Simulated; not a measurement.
**How settings change the result for amorphous carbon (160 atoms)**

Aim: see how far forces, energy and pressure of amorphous carbon (160 atoms) move when the settings change, and what each change costs. A setting counts as converged where the r.m.s. difference of forces stays under 1 % of the r.m.s. force.

Method: Kohn-Sham DFT, PBE, PAW (set soft_2), plane waves.

### 1. The starting structure

The cell holds 160 atoms: 160 C. Its edges and angles: a = 9.922 Å, b = 9.922 Å, c = 9.922 Å, α = 90.0°, β = 90.0°, γ = 90.0°. 160 atoms (160 C) placed at random at 3.27 g/cm³, melted at 6000 K for 10 ps at fixed volume with the LCBOP (Los and Fasolino, Phys. Rev. B 68, 024107 (2003)). Quenched from 6000 K to 300 K at 500 K/ps and fixed volume, held 5 ps.

Before any run, some limits are plain. The quench rate of 500 K/ps is many orders above laboratory rates, so the cell is likely richer in defects and strain than a real sample. The starting topology of bonds comes from the classical model, and needn't be the one that DFT or experiment would give.

### 2. Plane-wave single point

This run is the reference for what follows, at a cutoff of 420 eV.

File input.yaml:

```yaml
crystal:
  lattice:
    - [9.922, 0.0, 0.0]
    - [0.0, 9.922, 0.0]
    - [0.0, 0.0, 9.922]
  atoms:
    - { symbol: C, position: [0.70832, 0.25734, 0.82132] }
    - { symbol: C, position: [0.81536, 0.03049, 0.67038] }
    - { symbol: C, position: [0.52082, 0.88995, 0.1389] }
    - { symbol: C, position: [0.41885, 0.91641, 0.72196] }
    - { symbol: C, position: [0.1552, 0.05634, 0.7238] }
    - { symbol: C, position: [0.78208, 0.56101, 0.47636] }
    - { symbol: C, position: [0.42465, 0.5318, 0.69373] }
    - { symbol: C, position: [0.2633, 0.44886, 0.8456] }
    - { symbol: C, position: [0.29544, 0.27722, 0.69285] }
    - { symbol: C, position: [0.13503, 0.81277, 0.02458] }
    - { symbol: C, position: [0.55935, 0.07151, 0.99869] }
    - { symbol: C, position: [0.43462, 0.76068, 0.42333] }
    - { symbol: C, position: [0.28331, 0.97926, 0.24143] }
    - { symbol: C, position: [0.84221, 0.36835, 0.28238] }
    - { symbol: C, position: [0.60465, 0.39202, 0.34864] }
    - { symbol: C, position: [0.13905, 0.14254, 0.47236] }
    - { symbol: C, position: [0.42084, 0.67194, 0.74999] }
    - { symbol: C, position: [0.87936, 0.79036, 0.92166] }
    - { symbol: C, position: [0.11358, 0.01475, 0.94429] }
    - { symbol: C, position: [0.49862, 0.03259, 0.51893] }
    - { symbol: C, position: [0.44007, 0.5515, 0.30667] }
    - { symbol: C, position: [0.63809, 0.14049, 0.78489] }
    - { symbol: C, position: [0.81788, 0.59801, 0.24116] }
    - { symbol: C, position: [0.70497, 0.34142, 0.2715] }
    - { symbol: C, position: [0.87283, 0.67505, 0.49466] }
    - { symbol: C, position: [0.30116, 0.20806, 0.31915] }
    - { symbol: C, position: [0.66795, 0.60598, 0.92412] }
    - { symbol: C, position: [0.54962, 0.75758, 0.16834] }
    - { symbol: C, position: [0.43656, 0.23532, 0.28666] }
    - { symbol: C, position: [0.65193, 0.25704, 0.17696] }
    - { symbol: C, position: [0.94952, 0.18246, 0.99122] }
    - { symbol: C, position: [0.14434, 0.31595, 0.0367] }
    [... 122 atom lines left out ...]
    - { symbol: C, position: [0.56426, 0.80596, 0.40029] }
    - { symbol: C, position: [0.90044, 0.0263, 0.23355] }
    - { symbol: C, position: [0.28206, 0.29746, 0.06281] }
    - { symbol: C, position: [0.47105, 0.1659, 0.05387] }
    - { symbol: C, position: [0.06301, 0.24804, 0.94756] }
    - { symbol: C, position: [0.97837, 0.83573, 0.673] }
kpoints:
  mp_grid: { grid: [2, 2, 2] }
hamiltonian:
  xc: pbe
scf:
  occupations: { method: gaussian, width: 0.05 }
output:
  forces: true
  stress: true
  populations: true
  dos:
    method: { smearing: { sigma: 0.1 } }
    de: 0.1
    projected: { site_lists: { C: [C] } }
  eigenvalues: true
  write_density: true
  write_potential: true
  volumetric_format: npy
  elf: true
```

Run with:

```console
> dft run input.yaml --threads 4 --pin off --max-ram 8192MiB --backend cpu --events-out ev --progress --plain --runs-dir out
```

Numbers of over 12 decimals in the logs are rounded to 6 here.

What it wrote:

```text
Engine: dft, aarch64-unknown-linux-gnu
Pseudopotentials: kind: paw
Pseudopotential: C, paw, valence charge 4, recommended cutoff 420 eV (normal), C.paw
Functional definition: PBE
  parameter kappa = 0.804
  parameter beta = 0.066725
  exchange = pbe_x(kappa = kappa, mu = beta*pi^2/3)
  correlation = pbe_c(beta = beta)
Crystal: 160 atoms, lattice volume = 976.782 Å³
Basis set: ecut = 420 eV, 19093 PW (Γ), exchange–correlation on 144×144×144 points (8 copies of the dense FFT grid, shifted against one another)
Bands: 480, of which v1, the nominal top of the filled ones, is band 320 counted from 1 (319 counted from 0)
Symmetry: 1 space group operations
Space group: P1 (ITA 1), of the structure as read, at distance tolerance 9.9e-5 Å
k-points: 8
Non-local potential: C, projectors of the file, l = 0: 2, l = 1: 2, l = 2: 1
PAW form: soft (Blöchl's): semilocal exchange-correlation on the pseudo side does not see the compensation charge
PAW one-centre angular grid: C, 110 points (default); XC on 64 Gauss nodes
Initial density: superposition of atomic densities (neutral atoms: chi_scale 0, normalization atom), corrected by the library's trained network
Initial wavefunctions: pseudopotential atomic-orbital guess
Functional: x = pbe(κ = 0.804, μ = 0.219515), c = pbe(β = 0.066725)
SCF iter   1: F=—  HF=-39969.926083 eV  |F-HF|=—  |Δ(HF+E_count)|=         —  Δρ=1.77e-2  dr2=6.64e0  ethr=1.77e-3  ⟨swp⟩=6.1  Hψ=16376  notcnv=0  defer=812
preconditioner: auto → Kerker (q_TF=auto, 2.543 Å⁻¹)  [metal: Δε(μ)=0.018 eV  Ē_g=15.978 eV  σ=0.050 eV  W_gap=0.20  n_scr=256 (ndim 8)  ℏωp=30.1 eV  f_vac=0.001  D(μ)=28.57/eV (n_scr^D=202)]
SCF iter   2: F=—  HF=-39969.437552 eV  |F-HF|=—  |Δ(HF+E_count)|=   4.89e-1  Δρ=9.76e-3  dr2=2.68e0  ethr=1.04e-3  ⟨swp⟩=1.0  Hψ=4416  notcnv=0  defer=925
SCF iter   3: F=—  HF=-39969.110601 eV  |F-HF|=—  |Δ(HF+E_count)|=   3.27e-1  Δρ=2.15e-3  dr2=1.16e-1  ethr=4.19e-4  ⟨swp⟩=2.4  Hψ=3633  notcnv=0  defer=980
SCF iter   4: F=—  HF=-39969.099119 eV  |F-HF|=—  |Δ(HF+E_count)|=   1.15e-2  Δρ=5.02e-4  dr2=7.68e-3  ethr=1.82e-5  ⟨swp⟩=2.0  Hψ=3565  notcnv=0  defer=1190
SCF iter   5: F=—  HF=-39969.098556 eV  |F-HF|=—  |Δ(HF+E_count)|=   5.63e-4  Δρ=1.54e-4  dr2=9.78e-4  ethr=1.20e-6  ⟨swp⟩=2.0  Hψ=4126  notcnv=0  defer=1190
SCF iter   6: F=—  HF=-39969.098530 eV  |F-HF|=—  |Δ(HF+E_count)|=   2.60e-5  Δρ=4.68e-5  dr2=7.33e-5  ethr=1.53e-7  ⟨swp⟩=2.4  Hψ=4675  notcnv=0  defer=1190
SCF iter   7: F=—  HF=-39969.099718 eV  |F-HF|=—  |Δ(HF+E_count)|=   1.19e-3  Δρ=1.38e-5  dr2=7.22e-6  ethr=1.14e-8  ⟨swp⟩=2.4  Hψ=5217  notcnv=0  defer=1198
SCF iter   8: F=—  HF=-39969.099718 eV  |F-HF|=—  |Δ(HF+E_count)|=   1.28e-7  Δρ=4.39e-6  dr2=5.58e-7  ethr=1.13e-9  ⟨swp⟩=2.2  Hψ=4221  notcnv=0  defer=1198
SCF iter   9: F=-39969.099718 eV  HF=-39969.099718 eV  |F-HF|=2.85e-8  |Δ(HF+E_count)|=   4.88e-8  Δρ=1.42e-6  dr2=7.02e-8  ethr=1.56e-11  ⟨swp⟩=20.6  Hψ=33378  notcnv=0
SCF 1 converged in 9 iterations: F = -39969.099718 eV  dr2 = 7.02e-8
  greatest PAW one-centre occupation: 0.726 electrons in one spin orbital (limit 2), on the C atom at site 102 (counted from 0), in its partial waves of l = 0
SCF converged after 9 iterations
Free energy (F): -39969.099718 eV
Harris-Foulkes:  -39969.099718 eV  (|F-HF|=2.85e-8)
Internal energy: -39969.060804 eV  (E = F + TS)
E sigma→0 (E₀):  -39969.080261 eV
Entropy (-TS):   -0.038914 eV (-0.243 meV/atom)
Fermi energy:    12.346314 eV
--- Per-component energies (eV) ---
  E_band       = 1696.906685
  E_kinetic    = 15142.074352
  E_local      = -14671.172176  (includes V_loc(G=0)·N_el)
  E_nonlocal   = 4493.972544
  E_hartree    = 3797.290820
  E_xc         = -7848.686157
  E_vxc        = -9739.390987  (∫ρ·V_xc dr)
  E_paw        = -15924.215762  (= ΣΔE_a)
  E_vpaw       = -1123.164591  (= ΣTr[D̂ρ^β])
  E_aug_tail   = 0.001352  (compensation charges beyond the density's cutoff)
  E_ewald      = -24958.325778
  E_smearing   = -0.038914  (= −TS)
  E_closure    = -0.000000  (closes the sum)
  Σ components = -39969.099718   (vs F -39969.099718, Δ=0.00e0)
--- Forces (eV/Å), atoms counted from 1 ---
  atom   1  C     -0.48519870     0.73069255    -0.78489112
  atom   2  C      1.30837398     1.79592103    -0.13035328
  atom   3  C      0.05170295    -0.44535661    -0.46134143
  atom   4  C      1.02386355     0.34020993    -2.06423140
  atom   5  C     -1.26859510    -0.22311707    -2.53359733
  atom   6  C      2.29024421    -0.63785031    -0.33033050
  atom   7  C     -0.25522286    -0.23553371    -1.33920615
  atom   8  C     -0.72714398    -2.57030271    -0.77831292
  atom   9  C      0.77258353    -1.72811418    -1.48354263
  atom  10  C      0.89036854    -0.04624807    -0.32912442
  atom  11  C      0.34686325     1.08329055     0.62578770
  atom  12  C      2.03753003     1.13184215    -0.00528366
  atom  13  C     -1.91212059    -0.68519347    -2.63450063
  atom  14  C      0.62427889    -1.87604393    -1.85203161
[...]
atom 159  C      0.30467501    -1.07044364     0.67712951
  atom 160  C     -2.54783545    -1.63808838     0.14420399
  max |Σ_I F_I| component: 8.11e-5 eV/Å
--- Stress (GPa, compression-positive) ---
       62.901705       4.780537       3.557203
        4.780539      61.894498       6.846234
        3.557204       6.846233      58.714203
  P = ⅓ Tr σ = 61.1701 GPa (611.701 kbar)
--- Band table (eV; the first three rows and the last of 8) ---
  k-point 0: bands = ["-9.7316", "-9.0481", "-8.7537", "-8.7125", [... 464 levels ...], "23.1850", "23.2372", "23.3376", "23.3570", "23.3672", "23.3936", "23.4116", "23.4901", "23.5323", "23.5576", "23.6092", "23.6723"]
[...]
--- Löwdin populations: 160 sites ---
  site symbol       q [e]
     0      C      3.9978
     1      C      3.9788
     2      C      3.9614
[...]
159      C      3.9843
  spilling = 0.006912 (of n_electrons = 640.000000)
```

Wall time 3.5 min (4 threads of Arm Neoverse V2, shared host); peak memory 5.9 GiB.

The program notes that it cut back its work space to fit the memory limit.

Read from the output:

- free energy: -39969.0997 eV
- free energy per atom: -249.8069 eV/atom
- SCF cycles: 9
- pressure: 61.17 GPa
- r.m.s. force component: 1.421 eV/Å
- longest force: 4.896 eV/Å
- Fermi energy: 12.35 eV
- levels partly filled by over 2 per cent: 21
- spilling of the projection: 0.006912

The r.m.s. force component of 1.4 eV/Å and the pressure of 61 GPa set the scale for the differences below.

### 3. Dispersion D4

Semilocal functionals miss long-range dispersion, so a term for it is added. Such a term doesn't depend on the density, so the levels stay.

This step: Kohn-Sham DFT, PBE+D4, PAW (set soft_2), plane waves.

input.yaml, the sections that differ from step 2:

```yaml
hamiltonian:
  xc: pbe
  dispersion: d4
output:
  forces: true
  stress: true
  populations: true
  dos:
    method: { smearing: { sigma: 0.08 } }
    de: 0.1
    projected: { site_lists: { C: [C] } }
  eigenvalues: true
# crystal, kpoints, scf: as in step 2
```

What it wrote:

```text
[...]
Crystal: 160 atoms, lattice volume = 976.782 Å³
Basis set: ecut = 420 eV, 19093 PW (Γ), exchange–correlation on 144×144×144 points (8 copies of the dense FFT grid, shifted against one another)
Bands: 480, of which v1, the nominal top of the filled ones, is band 320 counted from 1 (319 counted from 0)
Symmetry: 1 space group operations
[...]
k-points: 8
[...]
SCF iter   1: F=—  HF=-40008.873288 eV  |F-HF|=—  |Δ(HF+E_count)|=         —  Δρ=1.77e-2  dr2=6.64e0  ethr=1.77e-3  ⟨swp⟩=6.1  Hψ=16376  notcnv=0  defer=812
[...]
SCF iter   8: F=—  HF=-40008.046923 eV  |F-HF|=—  |Δ(HF+E_count)|=   1.28e-7  Δρ=4.39e-6  dr2=5.58e-7  ethr=1.13e-9  ⟨swp⟩=2.2  Hψ=4221  notcnv=0  defer=1198
SCF iter   9: F=-40008.046923 eV  HF=-40008.046923 eV  |F-HF|=2.84e-8  |Δ(HF+E_count)|=   4.88e-8  Δρ=1.42e-6  dr2=7.02e-8  ethr=1.56e-11  ⟨swp⟩=16.4  Hψ=23213  notcnv=0
WARN: dispersion: an atom stands within reach of a switch of its C6 between two reference coordination numbers of its element: through that C6 alone, e_disp changes by 0.025 eV or more while the distances to its neighbours run over a stretch of 0.05 Å that contains this geometry (sites counted from 0 in the run's list of atoms or, [...]
SCF 1 converged in 9 iterations: F = -40008.046923 eV  dr2 = 7.02e-8
[...]
SCF converged after 9 iterations
Free energy (F): -40008.046923 eV
[...]
Internal energy: -40008.008010 eV  (E = F + TS)
E sigma→0 (E₀):  -40008.027467 eV
Entropy (-TS):   -0.038914 eV (-0.243 meV/atom)
Fermi energy:    12.346314 eV
[...]
Σ components = -40008.046923   (vs F -40008.046923, Δ=0.00e0)
--- Forces (eV/Å), atoms counted from 1 ---
  atom   1  C     -0.49530305     0.72966996    -0.78431034
  atom   2  C      1.31411489     1.78350193    -0.11094976
  atom   3  C     -0.00040777    -0.35685786    -0.53053780
  atom   4  C      1.17980515     0.35067545    -1.81288181
[...]
atom 160  C     -2.54158342    -1.62928423     0.13814205
  max |Σ_I F_I| component: 8.05e-5 eV/Å
--- Stress (GPa, compression-positive) ---
       60.946567       4.719373       3.421425
        4.719376      59.985205       6.900307
        3.421426       6.900305      56.884227
  P = ⅓ Tr σ = 59.2720 GPa (592.720 kbar)
--- Band table (eV; the first three rows and the last of 8) ---
[...]
--- Löwdin populations: 160 sites ---
  site symbol       q [e]
     0      C      3.9978
     1      C      3.9788
     2      C      3.9614
[...]
159      C      3.9843
  spilling = 0.006912 (of n_electrons = 640.000000)
```

Elapsed: 3.5 min, on 4 threads; peak memory 5.9 GiB; 14 min of CPU time.

The program notes that the dispersion model switches parameters near this geometry.

Forces differ from the reference by 98 meV/Å r.m.s., 6.9 % of their size; the pressure by -1.9 GPa. The program warns that the dispersion model switches parameters near this geometry, so part of the change in forces and pressure may be an artefact.

### 4. Functional PBEsol

PBEsol restores the gradient expansion of exchange for slowly varying densities and usually gives shorter bonds in solids than PBE.

This step: Kohn-Sham DFT, PBEsol, PAW (set soft_2), plane waves.

Edit input.yaml of step 3 so:

```diff
@@ -10,4 +10,3 @@
 hamiltonian:
-  xc: pbe
-  dispersion: d4
+  xc: pbesol
 scf:
```

What it wrote:

```text
[...]
Crystal: 160 atoms, lattice volume = 976.782 Å³
Basis set: ecut = 420 eV, 19093 PW (Γ), exchange–correlation on 144×144×144 points (8 copies of the dense FFT grid, shifted against one another)
Bands: 480, of which v1, the nominal top of the filled ones, is band 320 counted from 1 (319 counted from 0)
Symmetry: 1 space group operations
[...]
k-points: 8
[...]
SCF iter   1: F=—  HF=-39305.225274 eV  |F-HF|=—  |Δ(HF+E_count)|=         —  Δρ=1.84e-2  dr2=6.91e0  ethr=1.77e-3  ⟨swp⟩=6.1  Hψ=16583  notcnv=0  defer=789
[...]
SCF iter   9: F=—  HF=-39304.188658 eV  |F-HF|=—  |Δ(HF+E_count)|=   4.06e-8  Δρ=2.24e-6  dr2=1.82e-7  ethr=2.17e-10  ⟨swp⟩=2.0  Hψ=3565  notcnv=0  defer=1192
SCF iter  10: F=-39304.188658 eV  HF=-39304.188658 eV  |F-HF|=1.26e-8  |Δ(HF+E_count)|=   4.22e-9  Δρ=7.87e-7  dr2=2.26e-8  ethr=1.56e-11  ⟨swp⟩=15.8  Hψ=21445  notcnv=0
SCF 1 converged in 10 iterations: F = -39304.188658 eV  dr2 = 2.26e-8
[...]
SCF converged after 10 iterations
Free energy (F): -39304.188658 eV
[...]
Internal energy: -39304.150013 eV  (E = F + TS)
E sigma→0 (E₀):  -39304.169336 eV
Entropy (-TS):   -0.038646 eV (-0.242 meV/atom)
Fermi energy:    12.262308 eV
[...]
Σ components = -39304.188658   (vs F -39304.188658, Δ=0.00e0)
--- Forces (eV/Å), atoms counted from 1 ---
  atom   1  C     -0.46655587     0.71529848    -0.77669501
  atom   2  C      1.31879967     1.75827912    -0.09691471
  atom   3  C      0.04055523    -0.38507483    -0.48309579
  atom   4  C      1.01067757     0.31301889    -2.03818738
[...]
atom 160  C     -2.55093505    -1.63136613     0.20058843
  max |Σ_I F_I| component: 2.12e-5 eV/Å
--- Stress (GPa, compression-positive) ---
       57.239192       4.918895       3.408998
        4.918896      55.983932       7.049086
        3.408999       7.049085      52.899648
  P = ⅓ Tr σ = 55.3743 GPa (553.743 kbar)
--- Band table (eV; the first three rows and the last of 8) ---
[...]
--- Löwdin populations: 160 sites ---
  site symbol       q [e]
     0      C      3.9988
     1      C      3.9789
     2      C      3.9615
[...]
159      C      3.9854
  spilling = 0.006721 (of n_electrons = 640.000000)
```

Elapsed: 3.4 min, on 4 threads; peak memory 5.9 GiB; 13 min of CPU time.

Forces differ from the reference by 35 meV/Å r.m.s., 2.4 % of their size; the pressure by -5.8 GPa.

### 5. Cutoff 300 eV

The basis is cut, and this run measures the price in accuracy. It goes from 420 to 300 eV.

This step: Kohn-Sham DFT, PBE, PAW (set soft_2), plane waves.

input.yaml, the sections that differ from step 4:

```yaml
hamiltonian:
  xc: pbe
output:
  forces: true
  stress: true
  populations: true
  dos:
    method: { smearing: { sigma: 0.1 } }
    de: 0.1
    projected: { site_lists: { C: [C] } }
  eigenvalues: true
basis:
  ecutwfc: "300 eV"
# crystal, kpoints, scf: as in step 4
```

What it wrote:

```text
Warning: basis.ecutwfc = 300 eV is below the records' recommended 420 eV, and the density's cutoff is lower with it unless basis.ecutrho_ratio is high enough to keep the records' density cutoff: compare with a run at a higher cutoff
[...]
Crystal: 160 atoms, lattice volume = 976.782 Å³
Basis set: ecut = 300 eV, 11513 PW (Γ), exchange–correlation on 120×120×120 points (8 copies of the dense FFT grid, shifted against one another)
Bands: 480, of which v1, the nominal top of the filled ones, is band 320 counted from 1 (319 counted from 0)
Symmetry: 1 space group operations
[...]
k-points: 8
[...]
SCF iter   1: F=—  HF=-39949.189977 eV  |F-HF|=—  |Δ(HF+E_count)|=         —  Δρ=2.12e-2  dr2=6.91e0  ethr=1.77e-3  ⟨swp⟩=6.0  Hψ=16520  notcnv=0  defer=789
[...]
SCF iter   9: F=-39948.550947 eV  HF=-39948.550947 eV  |F-HF|=3.80e-8  |Δ(HF+E_count)|=   3.77e-8  Δρ=1.66e-6  dr2=9.15e-8  ethr=1.56e-11  ⟨swp⟩=15.6  Hψ=22775  notcnv=0
SCF 1 converged in 9 iterations: F = -39948.550947 eV  dr2 = 9.15e-8
[...]
SCF converged after 9 iterations
Free energy (F): -39948.550947 eV
[...]
Internal energy: -39948.512103 eV  (E = F + TS)
E sigma→0 (E₀):  -39948.531525 eV
Entropy (-TS):   -0.038844 eV (-0.243 meV/atom)
Fermi energy:    12.377509 eV
[...]
--- Forces (eV/Å), atoms counted from 1 ---
  atom   1  C     -0.48644903     0.77295130    -0.74456717
  atom   2  C      1.36144163     1.75357244    -0.11057959
  atom   3  C      0.01434218    -0.36790738    -0.53454346
  atom   4  C      1.04740183     0.32289334    -2.07684700
  atom   5  C     -1.28582509    -0.20469175    -2.59310700
  atom   6  C      2.34825416    -0.62968216    -0.35649228
  atom   7  C     -0.29697419    -0.22072677    -1.41488851
  atom   8  C     -0.75373261    -2.54488851    -0.80612426
  atom   9  C      0.71705442    -1.69027208    -1.60295605
  atom  10  C      0.81786662    -0.04235818    -0.23714432
  atom  11  C      0.30863162     1.07822440     0.49396061
  atom  12  C      2.04823413     1.16513630     0.03476698
  atom  13  C     -1.98409005    -0.62881551    -2.61069886
  atom  14  C      0.62420058    -1.94733221    -1.78292458
[...]
atom 159  C      0.36276961    -1.21159422     0.67521783
  atom 160  C     -2.58100772    -1.65081642     0.23402618
  max |Σ_I F_I| component: 9.31e-5 eV/Å
--- Stress (GPa, compression-positive) ---
       66.487286       5.239316       3.356810
        5.239318      64.951582       7.435841
        3.356810       7.435840      61.866896
  P = ⅓ Tr σ = 64.4353 GPa (644.353 kbar)
--- Band table (eV; the first three rows and the last of 8) ---
[...]
--- Löwdin populations: 160 sites ---
  site symbol       q [e]
     0      C      3.9977
     1      C      3.9789
     2      C      3.9611
[...]
159      C      3.9839
  spilling = 0.006953 (of n_electrons = 640.000000)
```

Wall time 2.2 min (4 threads); peak memory 6 GiB.

The program notes that the cutoff lies under the one recommended for these potentials.

Forces differ from the reference by 63 meV/Å r.m.s., 4.5 % of their size, over a tolerance of 1 %; the energy by +128 meV/atom and the pressure by +3.3 GPa. The setting is coarser than the default on purpose.

[end of part 1 of 2]

[Logs are printed without paths, hosts, clocks, repeated set-up lines and the standing remarks that a program may print on its own settings, such as how far it seeks lower states.]

[Hosts, paths, dates, database ids (printed as entryN), source tags and the programs' standing remarks are cut or masked in the printed files.]
